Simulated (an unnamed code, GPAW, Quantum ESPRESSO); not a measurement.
# Bands by layer and vacuum level of bilayer T-TaS2, part 7 of 9

Aim: the bands that angle-resolved photoemission would see on bilayer T-TaS2, and the vacuum level. The plain 1×1 cell leaves out the charge-density wave that the real sheet forms. Spin–orbit coupling is left out of the bands unless a step names it.

unnamed code, Quantum ESPRESSO 7.5 and GPAW 26.7.0; DFT, PBEsol, plane-wave PAW, default files, scalar-relativistic (the session's first sound run).

So far, work function, upper face (eV): step 3 (relaxation, PBEsol) 5.12; step 4 (bands by layer, PBEsol) 5.15; step 6 (Quantum ESPRESSO: planar potential) 5.15.

## Step 9: GPAW, plane waves

This step: DFT, PBEsol, PAW datasets of GPAW, plane waves, scalar-relativistic (GPAW 26.7.0).

GPAW, with its own PAW datasets and plane waves, is a further check on the main run's cell.

The input, run.py:

```python
import json
import numpy as np
from ase import Atoms
from ase.parallel import paropen
from gpaw import GPAW, PW, FermiDirac, Mixer, MixerDif, setup_paths

setup_paths.insert(0, '.')
atoms = Atoms(['S', 'Ta', 'S', 'S', 'Ta', 'S'],
              cell=[[3.32, 0.0, 0.0], [-1.66, 2.875204, 0.0], [0.0, 0.0, 24.145]],
              scaled_positions=[[-0.0, -0.0, 0.681926], [0.333333, 0.666667, 0.618308], [0.666667, 0.333333, 0.555156], [0.333333, 0.666667, 0.444844], [0.666667, 0.333333, 0.381692], [0.0, 0.0, 0.318074]],
              pbc=(True, True, True))
params = dict(mode=PW(420),
              xc='PBEsol',
              kpts={'size': (12, 12, 1), 'gamma': True},
              occupations=FermiDirac(0.02),
              nbands=-8,
              maxiter=200,
              txt='gs.txt',
              mixer=Mixer(0.05, 8, 80))
atoms.calc = calc = GPAW(**params)
atoms.get_potential_energy()
ef = calc.get_fermi_level()
nk, ns = len(calc.get_ibz_k_points()), calc.get_number_of_spins()
out = dict(free=atoms.get_potential_energy(force_consistent=True), ef=ef, nel=calc.get_number_of_electrons(), cell=atoms.cell[:], frac=atoms.get_scaled_positions(wrap=False),
           eig=[[calc.get_eigenvalues(k, s) for k in range(nk)] for s in range(ns)], forces=atoms.get_forces(apply_constraint=False))
out['v'] = calc.get_electrostatic_potential().mean(axis=(0, 1))
out['site_potential'] = calc.get_atomic_electrostatic_potentials()
dos = calc.dos(shift_fermi_level=False)
e = ef + np.arange(-30, 12, 0.05)
out['e'], out['dos'] = e - ef, dos.raw_dos(e, width=0.12)
kpts = [[0.333333, 0.333333, 0.0], [0.316667, 0.316667, 0.0], [0.3, 0.3, 0.0], [0.283333, 0.283333, 0.0], ..., [0.35, 0.3, 0.0]]  # list cut here
bands = calc.fixed_density(kpts=kpts, symmetry='off', txt='bands.txt', convergence={'bands': -2})
out['band_e'] = [[bands.get_eigenvalues(k, s) for k in range(len(kpts))] for s in range(ns)]
bands.write('bands.gpw', mode='all')
with paropen('out.json', 'w') as f:
    json.dump(out, f, default=lambda a: a.tolist())
```

Command:

```console
$ gpaw-setup -f PBEsol S > setup.log
$ gpaw-setup -f PBEsol Ta > setup.log
$ OMP_NUM_THREADS=1 mpirun -n 8 gpaw python run.py > run.log
```

Numbers of over 12 decimals in the logs are rounded to 6 here.

The log of the run:

```text
__  _  _
 | _ |_)|_||  |
 |__||  | ||/\| - 26.7.0

units:  Angstrom and eV
cores:  8
OpenMP: True

Versions:

Paths:

Git-hashes:

OMP_NUM_THREADS: 1

Environment variables:
  GPAW_CPUPY:          False
  GPAW_DEBUG:          False
  GPAW_MPI_BACKEND:    cgpaw
  GPAW_MPI_OPTIONS:    None
  GPAW_NO_C_EXTENSION: False
  GPAW_NO_GPU_MPI:     False
  GPAW_TRACE:          False
  GPAW_USE_GPUS:       False

Input parameters:
  mode=PW(ecut=420.0),
  kpts=MonkhorstPack(size=(12, 12, 1), gamma=True),
  maxiter=200,
  mixer=Pulay(name='pulay', nmaxold=8, beta=0.05, weight=80, sigma=0.015, g_ss=None),
  nbands=-8,
  occupations=Occupations(name='fermi-dirac', width=0.02, fixmagmom=False),
  xc=XC(name='PBEsol')

Diagonalizing LCAO Hamiltonian
Converting LCAO to pw mode

       S
         Ta

            S

         S

            Ta

       S

Atoms  # Å, Bohr magnetons
|   | symbol |         x |        y |         z |    initial magnetic moments |
|---|--------|-----------|----------|-----------|-----------------------------|
| 0 |      S |  0.000000 | 0.000000 | 16.465103 | ( 0.0000,  0.0000,  0.0000) |
| 1 |     Ta | -0.000002 | 1.916804 | 14.929047 | ( 0.0000,  0.0000,  0.0000) |
| 2 |      S |  1.660002 | 0.958400 | 13.404242 | ( 0.0000,  0.0000,  0.0000) |
| 3 |      S | -0.000002 | 1.916804 | 10.740758 | ( 0.0000,  0.0000,  0.0000) |
| 4 |     Ta |  1.660002 | 0.958400 |  9.215953 | ( 0.0000,  0.0000,  0.0000) |
| 5 |      S |  0.000000 | 0.000000 |  7.679897 | ( 0.0000,  0.0000,  0.0000) |

Unit cell  # Å
| periodic |         x |        y |         z |   lengths |     angles |
|----------|-----------|----------|-----------|-----------|------------|
|      yes |  3.320000 | 0.000000 |  0.000000 |  3.320000 |  90.000000 |
|      yes | -1.660000 | 2.875204 |  0.000000 |  3.320000 |  90.000000 |
|      yes |  0.000000 | 0.000000 | 24.145000 | 24.145000 | 120.000003 |

Number of symmetries: 2
Symmetry operations  # r_c * U_cc + t_c -> r_c
|   | kind |            matrix            |
|---|------|------------------------------|
| 0 |  E   |  1, 0, 0,  0, 1, 0,  0, 0, 1 |
| 1 |  i   | -1, 0, 0,  0,-1, 0,  0, 0,-1 |

BZ-sampling:
  Number of BZ points: 144
  Number of IBZ points: 74

  Monkhorst-Pack size: [12, 12, 1]
  Monkhorst-Pack shift: [0.041667, 0.041667, 0.0]

K-points  # in reciprocal-cell coordinates
|     |                                coordinates |     weight |
|-----|--------------------------------------------|------------|
|   0 | ( -0.00000000,  -0.00000000,   0.00000000) | 0.00694444 |
|   1 | ( -0.00000000,   0.08333333,   0.00000000) | 0.01388889 |
|   2 | ( -0.00000000,   0.16666667,   0.00000000) | 0.01388889 |
|   3 | ( -0.00000000,   0.25000000,   0.00000000) | 0.01388889 |
|   4 | ( -0.00000000,   0.33333333,   0.00000000) | 0.01388889 |
|   5 | ( -0.00000000,   0.41666667,   0.00000000) | 0.01388889 |
|   6 | ( -0.00000000,   0.50000000,   0.00000000) | 0.00694444 |
|   7 | (  0.08333333,  -0.41666667,   0.00000000) | 0.01388889 |
|   8 | (  0.08333333,  -0.33333333,   0.00000000) | 0.01388889 |
|   9 | (  0.08333333,  -0.25000000,   0.00000000) | 0.01388889 |
| ... |                                            |            |
|  73 | (  0.50000000,   0.50000000,   0.00000000) | 0.00694444 |

Plane wave coefficients: 4569
Cutoff: 420.0 eV

Spin-components: 1 (collinear spins)
Bands:           33
Projectors:      32
Spin-degeneracy: 2
Datatype:        complex128

  Storage: CPU
  Wave functions: 178_051_104 bytes (22_256_388 per core)
  Projectors: 140_282_688 bytes (17_535_336 per core)

Parallelization:
  kpt:    8
  domain: 1
  band:   1

Density:
  Valence electrons: 50.0
  Components: 1
  Grid points: [ 16  16 120]
  Charge: 0.0  # |e|

Potential:
  Grid points: [ 16  16 120]

species:
  S:
    name:    Sulfur
    Z:       16.0
    valence: 6
    core:    10
    charge:  0.0  # [|e|]
    compensation charges:
      type: gauss
      rc: 0.24  # [Å]
      lmax: 2
    cutoffs:
      filter: 1.77  # [Å]
      core: 1.66  # [Å]
    projectors
    | kind |    occ | energy [eV] | rcut [Å] |
    |------|--------|-------------|----------|
    |   3s |  2.000 |     -17.192 |    0.974 |
    |   3p |  4.000 |      -6.978 |    0.979 |
    |    s |        |      10.020 |    0.974 |
    |    p |        |      20.234 |    0.979 |
    |    d |        |       0.000 |    0.900 |

    Using partial waves for S as LCAO basis

  Ta:
    name:    Tantalum
    Z:       73.0
    valence: 13
    core:    60
    charge:  0.0  # [|e|]
    compensation charges:
      type: gauss
      rc: 0.42  # [Å]
      lmax: 2
    cutoffs:
      filter: 2.36  # [Å]
      core: 3.45  # [Å]
    projectors
    | kind |    occ | energy [eV] | rcut [Å] |
    |------|--------|-------------|----------|
    |   5s |  2.000 |     -72.818 |    1.365 |
    |   6s |  2.000 |      -5.457 |    1.365 |
    |   5p |  6.000 |     -39.444 |    1.349 |
    |   6p |  0.000 |      -1.369 |    1.349 |
    |   5d |  3.000 |      -3.632 |    1.307 |
    |    d |        |      23.579 |    1.307 |

    Using partial waves for Ta as LCAO basis

Reference energy: -891453.077937  # eV

eigensolver:
  PPCG
  Converge bands: occupied
  niter=2

density mixing:
  Pulay-Mixer
  Linear mixing parameters: 0.05
  Old densities: 8
  Fourier metric: weight=80, sigma=0.015

occupation numbers:
  Fermi-Dirac:
    width: 0.0200  # eV

poisson solver:
  ecut: 3360.0  # eV

xc functional:
  name: PBEsol with 2 nearest neighbor stencil

convergence criteria:
- Maximum [total energy] change in last 3 cyles: 0.0005 eV / valence electron
- Maximum integral of absolute [dens]ity change: 0.0001 electrons / valence electron
- Maximum integral of absolute [eigenst]ate change: 4e-08 eV^2 / valence electron
maximum number of iterations: 200

SCF iterations
|iter     |      energy | eigst |  dens |
|---------|-------------|-------|-------|
|iter:   1|  -45.949509 | +0.28 |       |
|iter:   2|  -45.828417 | -1.26 | -1.13 |
|iter:   3|  -45.202701 | -1.34 | -1.18 |
|iter:   4|  -45.061697 | -1.80 | -1.40 |
|iter:   5|  -45.021349 | -2.01 | -1.56 |
|iter:   6|  -45.048578 | -2.17 | -1.76 |
|iter:   7|  -45.019452 | -2.62 | -1.90 |
|iter:   8|  -45.019198 | -3.31 | -2.06 |
|iter:   9|  -45.019076c| -4.50 | -2.81 |
|iter:  10|  -45.019035c| -4.52 | -2.81 |
|iter:  11|  -45.018990c| -5.13 | -3.18 |
|iter:  12|  -45.018996c| -5.66 | -3.60 |
|iter:  13|  -45.018991c| -5.98 | -3.77 |
|iter:  14|  -45.018991c| -6.72 | -4.16c|
|iter:  15|  -45.018991c| -6.88 | -4.20c|
|iter:  16|  -45.018991c| -7.45c| -4.89c|

Converged in 16 steps
Energy contributions relative to reference atoms: (reference = -891453.077937)

Energy contributions:
  Kinetic:          42.086084
  Coulomb:         -45.080569
  Zero:             -0.328765
  External:          0.000000
  Xc:              -41.693878
  Entropy:          -0.003728
  Spinorbit:         0.000000
  ----------------------------
  Free energy:     -45.020855
  Extrapolated:    -45.018991

dipole moment: (-10.644650, -18.437073, -0.000024)  # |e|*Ang

Fermi level: 1.295
Eigenvalues  # (at kpt = [-0.000, -0.000, 0.000])
| band index |      eig [eV] | occ [0-2] |
|------------|---------------|-----------|
|          0 |       -67.220 |     2.000 |
|        ... |               |           |
|         16 |        -2.478 |     2.000 |
|         17 |        -2.478 |     2.000 |
|         18 |        -1.926 |     2.000 |
|         19 |        -0.573 |     2.000 |
|         20 |         0.615 |     2.000 |
|         21 |         0.615 |     2.000 |
|         22 |         0.751 |     2.000 |
|         23 |         0.751 |     2.000 |
|         24 |         1.445 |     0.001 |
|         25 |         1.445 |     0.001 |
|         26 |         1.470 |     0.000 |
|         27 |         1.470 |     0.000 |
|         28 |         1.550 |     0.000 |
|         29 |         2.115 |     0.000 |
|         30 |         5.367 |     0.000 |
|         31 |         5.367 |     0.000 |
|         32 |         5.477 |     0.000 |

No gap
No difference between direct/indirect transitions

Forces  # eV/Ang
|        x |        y |        z |
|----------|----------|----------|
| -0.00000 | -0.00000 |  0.11236 |  # S    0
|  0.00002 | -0.00001 |  0.14646 |  # Ta   1
| -0.00002 |  0.00001 |  0.00393 |  # S    2
|  0.00002 | -0.00001 | -0.00393 |  # S    3
| -0.00002 |  0.00001 | -0.14646 |  # Ta   4
|  0.00000 |  0.00000 | -0.11236 |  # S    5

  Forces:  0.189  #

Max RSS: 301.484  # MiB
```

This step gave:

| Property | Result |
| --- | --- |
| free energy | -45.02 eV |
| Fermi energy | 1.295 eV |
| work function, upper face | 5.163 eV |
| work function, lower face | 5.163 eV |
| DOS at the Fermi level | 2.636 states/eV/cell |

A(k,E), total over k along the path and E. Zero: Fermi level.

Ten even steps from '0' (0.09 eV⁻¹) to '9' (5.40 eV⁻¹), each cell a mean:
```
003554210000000010001354543100
123113320000000000135654456510
531000132100000013564200012575
963211113310001356420000000149
356643334543235642000000000133
001356544688687310000000001310
000011333347975431000000013100
000000000014851123321100131000
000000000137575211233333310000
000000123573126653222344100000
000013445542223457754444310000
112233235521012532354333542211
544433564212222241113333465445
666567543334543466444332346666
555874343357775324445666667655
236543543331112333533344444532
564346643200000134443334444465
964565332210001223343222222359
344431221112221112233100001343
001000001221111210002321233210
000000000001111000000133321000
000000000000000000000000000000
```
Columns: k along the path (Å⁻¹) from 0 to 2.99; rows upwards: E (eV) from -7.7 to 3.24.

Peaks of A(k,E) at the labelled points: for each region the eleven nearest the zero at most, each over 6 % of that point's highest, and the highest may be left out; weight and spread sum the levels within three half widths or 0.3 eV, so near peaks share levels. Peaks of the spectral function, the first 40 of 68 rows:

```
point  weight on  E (eV)  A (1/eV)  weight near the peak  rms spread of levels (eV)
    K      total   -5.58     6.172                     6                      0.176
    K      total    -5.3     6.003                     6                      0.176
    K      total   -4.04     4.004                     4                      0.238
    K      total   -3.56     4.196                     6                      0.404
    K      total   -3.06     3.823                     4                      0.257
    K      total    1.52     6.166                     6                      0.178
    K        top    -5.3     2.027                 1.653                       0.15
    K        top   -4.02     1.167                 1.495                      0.228
    K        top   -3.56     1.782                 1.896                      0.344
    K        top   -3.08     0.912                 1.369                      0.234
    K        top    1.52      2.36                  2.27                      0.174
    K     middle    -5.6     3.262                 2.695                      0.191
    K     middle   -4.04     1.682                  1.01                      0.118
    K     middle   -3.06     2.012                 1.263                      0.114
    K     middle    1.48     1.453                  1.46                      0.191
    Γ      total   -6.84     1.714                     1                          0
    Γ      total   -5.94     1.753                     1                          0
    Γ      total    -3.8     6.555                     5                      0.229
    Γ      total   -3.26     2.437                     5                      0.229
    Γ      total   -1.86     1.944                     1                          0
    Γ      total    -0.6     6.296                     4                      0.068
    Γ      total    0.18     8.262                     5                      0.039
    Γ      total    0.78       2.5                     2                      0.283
    Γ        top   -6.84     0.537                 0.309                          0
    Γ        top   -5.94     0.671                 0.389                          0
    Γ        top    -3.8     2.224                 1.672                      0.223
    Γ        top   -3.26     0.783                 1.672                      0.223
    Γ        top   -1.86     0.623                 0.323                          0
    Γ        top    -0.6     1.736                 1.064                      0.068
    Γ        top    0.18     3.047                 1.879                      0.037
    Γ     middle   -6.84      0.64                 0.382                          0
    Γ     middle   -5.94     0.411                 0.222                          0
    Γ     middle    -3.8     2.107                 1.655                      0.241
    Γ     middle   -3.24     0.873                 1.655                      0.241
    Γ     middle   -1.86     0.697                 0.353                          0
    Γ     middle   -0.62     2.827                 1.871                      0.068
    Γ     middle    0.18     2.167                 1.241                      0.042
    Γ     middle     0.8     1.109                 0.863                      0.274
    M      total   -5.22     2.425                     2                      0.154
    M      total   -4.96     2.621                     3                        0.3
```

The planar mean, electrostatic potential oscillates, so the rows of the table below give means over windows of 1.86 Å about each position, cut where the curve ends. Its maxima inside the range that stand out by 2 % of the span (Å: eV): 8.4: -6.74, 10.1: -6.99, 12.1: 3.79, 14.1: -6.99, 15.8: -6.74. Its minima: 7.6: -17.2, 9.3: -21.4, 10.8: -17.4, 13.4: -17.4, 14.9: -21.4, 16.5: -17.2.

From the Fermi level. Table of planar mean, electrostatic potential by z; means over each step:

```
z (Å)  planar mean, electrostatic potential (eV)
 0.93                                       5.16
 2.79                                       5.16
 4.65                                       5.15
 6.51                                       1.77
 8.37                                      -13.5
10.23                                      -12.6
12.09                                      0.798
13.95                                      -12.8
15.81                                      -13.4
17.67                                       2.06
19.53                                       5.15
21.39                                       5.16
23.25                                       5.16
```

The DOS has structure finer than the step of the table below, so its rows give means over 0.5 eV, whole bins alone (the curve runs from -16.2 to 3.3 eV). Peaks (eV: height): -13.00: 8.32, -5.20: 6.12, -4.60: 6.07, -3.70: 8.94, -2.60: 6.71, 2.50: 4.62, 3.00: 5.23.

The DOS by E, zero at the Fermi level; means over each step:

```
E (eV)  DOS (states/eV/cell)
 -15.5                1.0e-4
 -15.0                 0.234
 -14.5                 0.970
 -14.0                  1.27
 -13.5                  3.66
 -13.0                  7.20
 -12.5                  2.67
 -12.0               0.00315
 -11.5                     0
 -11.0                     0
 -10.5                     0
 -10.0                     0
  -9.5                     0
  -9.0                     0
  -8.5                     0
  -8.0                     0
  -7.5               0.00140
  -7.0                 0.604
  -6.5                  2.04
  -6.0                  3.25
  -5.5                  4.58
  -5.0                  4.79
  -4.5                  4.39
  -4.0                  7.22
  -3.5                  6.29
  -3.0                  3.87
  -2.5                  5.29
  -2.0                  3.54
  -1.5                  1.87
  -1.0                  1.14
  -0.5                  1.95
   0.0                  2.81
   0.5                  2.42
   1.0                  2.99
   1.5                  3.11
   2.0                  2.82
   2.5                  3.64
   3.0                  3.75
```

Levels are drawn here with a half width of 0.2 eV, so heights of A(k,E) don't compare between steps with other widths.

(Continued in part 8 of 9.)

[Logs are printed without paths, hosts, clocks, repeated set-up lines and the standing remarks that a program may print on its own settings, such as how far it seeks lower states.]

[Hosts, paths, dates, database ids (printed as entryN), source tags and the programs' standing remarks are cut or masked in the printed files.]

[Maps of the electrostatic potential energy from the unnamed code leave out the sawtooth potential of an applied field or a dipole correction, so their vacuum need not be flat; work functions include it.]
